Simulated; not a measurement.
# Preparing ThGeO4 (I4_1/amd) as a host crystal, part 3 of 3

Aim: the runs on the perfect crystal ThGeO4 (I4_1/amd) that a defect calculation needs first.

Plane-wave PAW DFT, r2SCAN; relaxation of the host's cell and atoms (the session's first sound run).

So far: The starting structure; Host cell relaxation; Primitive cell on a dense mesh; Self-consistent run; Defect free supercell relaxed from its symmetric sites.

### Step 6. Defect free supercell relaxed from displaced atoms

This step: plane-wave PAW DFT, r2SCAN; relaxation of the defect-free supercell from random displacements, a test of the host's stability.

The input, pristine.rattled/input.yaml:

```yaml
crystal:
  lattice:
    - [0.0, 7.2586316129, 6.5556855398]
    - [7.2586316129, 0.0, 6.5556855398]
    - [7.2586316129, 7.2586316129, 0.0]
  atoms:
    - { symbol: Th, position: [0.0, 0.0, 0.5] }
    - { symbol: Th, position: [0.25, 0.25, 0.75] }
    - { symbol: Th, position: [0.5, 0.5, 0.0] }
    - { symbol: Th, position: [0.75, 0.75, 0.25] }
    - { symbol: Th, position: [0.125, 0.625, 0.375] }
    - { symbol: Th, position: [0.375, 0.875, 0.625] }
    - { symbol: Th, position: [0.625, 0.125, 0.875] }
    - { symbol: Th, position: [0.875, 0.375, 0.125] }
    - { symbol: Ge, position: [0.125, 0.625, 0.875] }
    - { symbol: Ge, position: [0.375, 0.875, 0.125] }
    - { symbol: Ge, position: [0.625, 0.125, 0.375] }
    - { symbol: Ge, position: [0.875, 0.375, 0.625] }
    - { symbol: Ge, position: [0.0, 0.0, 0.0] }
    - { symbol: Ge, position: [0.25, 0.25, 0.25] }
    - { symbol: Ge, position: [0.5, 0.5, 0.5] }
    - { symbol: Ge, position: [0.75, 0.75, 0.75] }
    - { symbol: O, position: [0.0024001635, 0.8206422351, 0.1793577649] }
    - { symbol: O, position: [0.2524001635, 0.0706422351, 0.4293577649] }
    - { symbol: O, position: [0.5024001635, 0.3206422351, 0.6793577649] }
    - { symbol: O, position: [0.7524001635, 0.5706422351, 0.9293577649] }
    - { symbol: O, position: [0.1274001635, 0.4456422351, 0.8725998365] }
    - { symbol: O, position: [0.3774001635, 0.6956422351, 0.1225998365] }
    - { symbol: O, position: [0.6274001635, 0.9456422351, 0.3725998365] }
    - { symbol: O, position: [0.8774001635, 0.1956422351, 0.6225998365] }
    - { symbol: O, position: [0.1956422351, 0.8774001635, 0.3043577649] }
    - { symbol: O, position: [0.4456422351, 0.1274001635, 0.5543577649] }
    - { symbol: O, position: [0.6956422351, 0.3774001635, 0.8043577649] }
    - { symbol: O, position: [0.9456422351, 0.6274001635, 0.0543577649] }
    - { symbol: O, position: [0.0706422351, 0.2524001635, 0.2475998365] }
    - { symbol: O, position: [0.3206422351, 0.5024001635, 0.4975998365] }
    - { symbol: O, position: [0.5706422351, 0.7524001635, 0.7475998365] }
    - { symbol: O, position: [0.8206422351, 0.0024001635, 0.9975998365] }
    - { symbol: O, position: [0.2475998365, 0.4293577649, 0.2524001635] }
    - { symbol: O, position: [0.4975998365, 0.6793577649, 0.5024001635] }
    - { symbol: O, position: [0.7475998365, 0.9293577649, 0.7524001635] }
    - { symbol: O, position: [0.9975998365, 0.1793577649, 0.0024001635] }
    - { symbol: O, position: [0.1225998365, 0.8043577649, 0.6956422351] }
    - { symbol: O, position: [0.3725998365, 0.0543577649, 0.9456422351] }
    - { symbol: O, position: [0.6225998365, 0.3043577649, 0.1956422351] }
    - { symbol: O, position: [0.8725998365, 0.5543577649, 0.4456422351] }
    - { symbol: O, position: [0.0543577649, 0.3725998365, 0.6274001635] }
    - { symbol: O, position: [0.3043577649, 0.6225998365, 0.8774001635] }
    - { symbol: O, position: [0.5543577649, 0.8725998365, 0.1274001635] }
    - { symbol: O, position: [0.8043577649, 0.1225998365, 0.3774001635] }
    - { symbol: O, position: [0.1793577649, 0.9975998365, 0.8206422351] }
    - { symbol: O, position: [0.4293577649, 0.2475998365, 0.0706422351] }
    - { symbol: O, position: [0.6793577649, 0.4975998365, 0.3206422351] }
    - { symbol: O, position: [0.9293577649, 0.7475998365, 0.5706422351] }
basis:
  ecutwfc: 500
  xc_grid: 2
hamiltonian:
  xc: r2scan
kpoints:
  mp_grid: { grid: [1, 1, 1] }
scf:
  occupations: { method: fermi_dirac, width: 0.01 }
  max_iter: 80
output:
  forces: true
relax:
  f_tol: 0.01
  max_steps: 120
  random_displacement: { amplitude: 0.08, seed: 8117 }
checkpoint:
  write: "../pristine.rattled.run"
  compress: false
  write_wavefunctions: false
  write_every: 100000
```

The run is started by

```console
$ dft run input.yaml --threads 4 --pin off --max-ram 7536MiB --backend cpu --events-out ev --progress --plain --runs-dir out
```

Numbers of over 12 decimals in the logs are rounded to 6 here.

The program printed:

```text
[...]
Crystal: 48 atoms, lattice volume = 690.808 Å³
Basis set: ecut = 500 eV, 17567 PW (Γ), exchange–correlation on 144×144×150 points (8 copies of the dense FFT grid, shifted against one another)
Bands: 248, of which v1, the nominal top of the filled ones, is band 200 counted from 1 (199 counted from 0)
Symmetry: 1 space group operations
k-points: 1
[...]
SCF iter   1: F=—  HF=-158632.314648 eV  |F-HF|=—  |Δ(HF+E_count)|=         —  Δρ=1.14e-2  dr2=1.06e0  dr2_τ=2.60e0  ethr=1.77e-3  ⟨swp⟩=7.0  Hψ=976  notcnv=0
[...]
SCF iter   8: F=-158633.199582 eV  HF=-158633.199581 eV  |F-HF|=5.39e-8  |Δ(HF+E_count)|=   1.24e-6  Δρ=8.48e-6  dr2=5.11e-7  dr2_τ=2.30e-8  ethr=6.25e-10  ⟨swp⟩=4.0  Hψ=730  notcnv=0
SCF 1 converged in 8 iterations: F = -158633.199582 eV  dr2 = 5.11e-7
[...]
relax step   1: F+E_penalty+E_count = -158633.19958154 eV  Δ(F+E_penalty+E_count) = +0.000e0 eV  max|allowed force component| = 6.556e0 eV/Å  Δτ_max = 0.0000 Å  (8 SCF iters, dr2 threshold 2.50e-6 eV, accepted)
[...]
relax step   2: F+E_penalty+E_count = -158634.84926589 eV  Δ(F+E_penalty+E_count) = -1.650e0 eV  max|allowed force component| = 3.027e0 eV/Å  Δτ_max = 0.1948 Å  (7 SCF iters, dr2 threshold 1.00e-4 eV, accepted)
relax step   3: F+E_penalty+E_count = -158635.78909490 eV  Δ(F+E_penalty+E_count) = -9.398e-1 eV  max|allowed force component| = 6.295e-2 eV/Å  Δτ_max = 0.1173 Å  (6 SCF iters, dr2 threshold 1.00e-4 eV, accepted)
relax step   4: F+E_penalty+E_count = -158635.78910534 eV  Δ(F+E_penalty+E_count) = -1.044e-5 eV  max|allowed force component| = 6.287e-2 eV/Å  Δτ_max = 0.0000 Å  (5 SCF iters, accepted)
relax step   5: F+E_penalty+E_count = -158635.79124979 eV  Δ(F+E_penalty+E_count) = -2.144e-3 eV  max|allowed force component| = 1.448e-3 eV/Å  Δτ_max = 0.0101 Å  (6 SCF iters, dr2 threshold 2.47e-7 eV, accepted)
[...]
SCF iter   2: F=-158635.791250 eV  HF=-158635.791250 eV  |F-HF|=1.78e-8  |Δ(HF+E_count)|=   9.81e-9  Δρ=1.96e-6  dr2=2.34e-8  dr2_τ=3.17e-9  ethr=2.50e-11  ⟨swp⟩=2.0  Hψ=792  notcnv=0
SCF 6 converged in 2 iterations: F = -158635.791250 eV  dr2 = 2.34e-8
relax step   6: F+E_penalty+E_count = -158635.79124983 eV  Δ(F+E_penalty+E_count) = -4.462e-8 eV  max|allowed force component| = 1.408e-3 eV/Å  Δτ_max = 0.0000 Å  (2 SCF iters, accepted)
[...]
SCF iter   2: F=-158635.791250 eV  HF=-158635.791250 eV  |F-HF|=8.03e-9  |Δ(HF+E_count)|=   1.22e-8  Δρ=1.19e-6  dr2=1.01e-8  dr2_τ=3.84e-10  ethr=5.85e-12  ⟨swp⟩=3.0  Hψ=494  notcnv=0
SCF 7 converged in 2 iterations: F = -158635.791250 eV  dr2 = 1.01e-8
SCF converged after 2 iterations
Free energy (F): -158635.791250 eV
[...]
Internal energy: -158635.791250 eV  (E = F + TS)
E sigma→0 (E₀):  -158635.791250 eV
Fermi energy:    9.678082 eV
[...]
--- Forces (eV/Å), atoms counted from 1 ---
  atom   1  Th     0.00120679    -0.00115414    -0.00049046
  atom   2  Th     0.00083935     0.00012920     0.00085393
  atom   3  Th     0.00053859    -0.00068244    -0.00039397
  atom   4  Th     0.00079262     0.00088273    -0.00008601
  atom   5  Th     0.00036198     0.00074993    -0.00044640
  atom   6  Th    -0.00068470     0.00019006    -0.00010211
  atom   7  Th     0.00098980     0.00081670     0.00002694
  atom   8  Th     0.00073552    -0.00043136    -0.00021188
  atom   9  Ge     0.00025937     0.00042070    -0.00024387
  atom  10  Ge     0.00074103     0.00069774    -0.00021988
  atom  11  Ge    -0.00048543    -0.00063997    -0.00101327
  atom  12  Ge    -0.00010342     0.00089033    -0.00075722
  atom  13  Ge    -0.00039787    -0.00070839    -0.00005430
  atom  14  Ge    -0.00129681    -0.00051315     0.00077872
  atom  15  Ge    -0.00027479     0.00127661     0.00040407
  atom  16  Ge     0.00048421    -0.00136934    -0.00021955
  atom  17  O     -0.00042758    -0.00015760    -0.00030387
  atom  18  O     -0.00002947    -0.00136179     0.00034501
  atom  19  O     -0.00010167     0.00020879     0.00007883
  atom  20  O      0.00037320    -0.00102891     0.00073076
  atom  21  O     -0.00019487    -0.00110947     0.00070054
  atom  22  O      0.00070255     0.00035931     0.00000419
  atom  23  O      0.00002649     0.00027141    -0.00021408
  atom  24  O     -0.00030022     0.00115930     0.00104513
  atom  25  O     -0.00129305     0.00052359     0.00003214
  atom  26  O     -0.00022701    -0.00052702     0.00011805
  atom  27  O     -0.00126161     0.00040609     0.00019682
  atom  28  O     -0.00116628    -0.00058018     0.00058728
  atom  29  O     -0.00057434     0.00025061     0.00029344
  atom  30  O     -0.00017540     0.00065213    -0.00046218
  atom  31  O      0.00067008    -0.00007131    -0.00012356
  atom  32  O      0.00006815     0.00045056     0.00053146
  atom  33  O     -0.00106455    -0.00037052     0.00027872
  atom  34  O     -0.00003628     0.00088136    -0.00039917
  atom  35  O     -0.00083684     0.00059351    -0.00041363
  atom  36  O     -0.00089023     0.00007955    -0.00043340
  atom  37  O     -0.00004815     0.00028435     0.00051556
  atom  38  O     -0.00029231     0.00069635    -0.00047080
  atom  39  O     -0.00035171     0.00031549    -0.00049125
  atom  40  O      0.00006780     0.00064857     0.00057011
  atom  41  O     -0.00007758     0.00014199     0.00050921
  atom  42  O     -0.00022483    -0.00091107     0.00016916
  atom  43  O     -0.00012456    -0.00024733    -0.00048664
  atom  44  O      0.00076700    -0.00042096     0.00037002
  atom  45  O      0.00006873     0.00000075    -0.00036472
  atom  46  O      0.00097608    -0.00003395    -0.00069918
  atom  47  O      0.00046633    -0.00002320     0.00024148
  atom  48  O      0.00078839    -0.00068980    -0.00029948
  max |Σ_I F_I| component: 1.02e-3 eV/Å
--- Relaxed structure (6 steps of the walk, 6 accepted, 0 SCFs on fresh bases) ---
  F+E_penalty+E_count = -158635.79124983 eV   max|allowed force component| = 1.408e-3 eV/Å
  atoms:
    - { symbol: Th, position: [0.001087, -0.001081, 0.500594] }
    - { symbol: Th, position: [0.250944, 0.249052, 0.750497] }
    - { symbol: Th, position: [0.501084, 0.498924, 0.000592] }
    - { symbol: Th, position: [0.750942, 0.749061, 0.250490] }
    - { symbol: Th, position: [0.125963, 0.624044, 0.375476] }
    - { symbol: Th, position: [0.376063, 0.873946, 0.625615] }
    - { symbol: Th, position: [0.625960, 0.124045, 0.875471] }
    - { symbol: Th, position: [0.876069, 0.373935, 0.125619] }
    - { symbol: Ge, position: [0.126056, 0.623942, 0.875618] }
    - { symbol: Ge, position: [0.375969, 0.874046, 0.125469] }
    - { symbol: Ge, position: [0.626064, 0.123951, 0.375601] }
    - { symbol: Ge, position: [0.875946, 0.374048, 0.625483] }
    - { symbol: Ge, position: [0.000952, -0.000947, 0.000513] }
    - { symbol: Ge, position: [0.251064, 0.248934, 0.250617] }
    - { symbol: Ge, position: [0.500934, 0.499068, 0.500496] }
    - { symbol: Ge, position: [0.751097, 0.748912, 0.750592] }
    - { symbol: O, position: [0.003403, 0.819771, 0.179820] }
    - { symbol: O, position: [0.253511, 0.069639, 0.429929] }
    - { symbol: O, position: [0.503388, 0.319781, 0.679805] }
    - { symbol: O, position: [0.753533, 0.569623, 0.929906] }
    - { symbol: O, position: [0.128514, 0.444633, 0.873176] }
    - { symbol: O, position: [0.378430, 0.694748, 0.123010] }
    - { symbol: O, position: [0.628479, 0.944691, 0.373106] }
    - { symbol: O, position: [0.878372, 0.194755, 0.623032] }
    - { symbol: O, position: [0.196683, 0.876510, 0.304781] }
    - { symbol: O, position: [0.446777, 0.126396, 0.554916] }
    - { symbol: O, position: [0.696665, 0.376493, 0.804805] }
    - { symbol: O, position: [0.946753, 0.626407, 0.054919] }
    - { symbol: O, position: [0.071754, 0.251405, 0.248168] }
    - { symbol: O, position: [0.321642, 0.501516, 0.498034] }
    - { symbol: O, position: [0.571823, 0.751361, 0.748092] }
    - { symbol: O, position: [0.821670, 0.001496, 0.998032] }
    - { symbol: O, position: [0.248596, 0.428239, 0.253069] }
    - { symbol: O, position: [0.498476, 0.678377, 0.502937] }
    - { symbol: O, position: [0.748582, 0.928257, 0.753017] }
    - { symbol: O, position: [0.998502, 0.178350, 0.002970] }
    - { symbol: O, position: [0.123578, 0.803239, 0.696326] }
    - { symbol: O, position: [0.373508, 0.053358, 0.946181] }
    - { symbol: O, position: [0.623583, 0.303269, 0.196322] }
    - { symbol: O, position: [0.873488, 0.553353, 0.446194] }
    - { symbol: O, position: [0.055250, 0.371553, 0.627959] }
    - { symbol: O, position: [0.305355, 0.621494, 0.878071] }
    - { symbol: O, position: [0.555275, 0.871573, 0.127929] }
    - { symbol: O, position: [0.805398, 0.121443, 0.378032] }
    - { symbol: O, position: [0.180277, 0.996571, 0.821235] }
    - { symbol: O, position: [0.430351, 0.246482, 0.071297] }
    - { symbol: O, position: [0.680261, 0.496564, 0.321230] }
    - { symbol: O, position: [0.930408, 0.746445, 0.571304] }
```

Run time: 47 s. Hardware: 4 threads of Arm Neoverse V1, shared host; peak memory 1.2 GiB.

Relaxation path:

| step | energy less that of the first step (eV) | largest force component (eV/Å) |
| --- | --- | --- |
| 1 | 0.0000 | 6.5561 |
| 2 | -1.6497 | 3.0271 |
| 3 | -2.5895 | 0.0630 |
| 4 | -2.5895 | 0.0629 |
| 5 | -2.5917 | 0.0014 |
| 6 | -2.5917 | 0.0014 |

The relaxation ends 54 meV an atom lower than the displaced start, with a largest force component of 0.0014 eV/Å.

### Step 7. Outcome

| Item | Value |
| --- | --- |
| primitive cell vectors, lengths | 6.090, 6.090, 6.090 Å |
| supercell relaxed in its symmetry less the displaced and relaxed one | 0.000 eV |
| energy an atom at the zone centre alone less that on the dense mesh | 0.002 eV |

**Reading.** Step 6: The energy fell by 2.592 eV from the randomly displaced start; the atoms end within 0.005 Å of the sites as typed, once the mean shift is taken out. The displaced cell ends within 0.01 eV of the symmetric one relaxed in its symmetry, so no lower structure shows in this supercell. All at zero temperature.

[Logs are printed without paths, hosts, clocks, repeated set-up lines and the standing remarks that a program may print on its own settings, such as how far it seeks lower states.]

[Hosts, paths, dates, database ids (printed as entryN), source tags and the programs' standing remarks are cut or masked in the printed files.]

[Runs of the host that timed out are not shown.]

[For some hosts the program warned that the k-mesh of the response run may be too coarse for force constants and the static dielectric constant; such warnings are not always shown.]
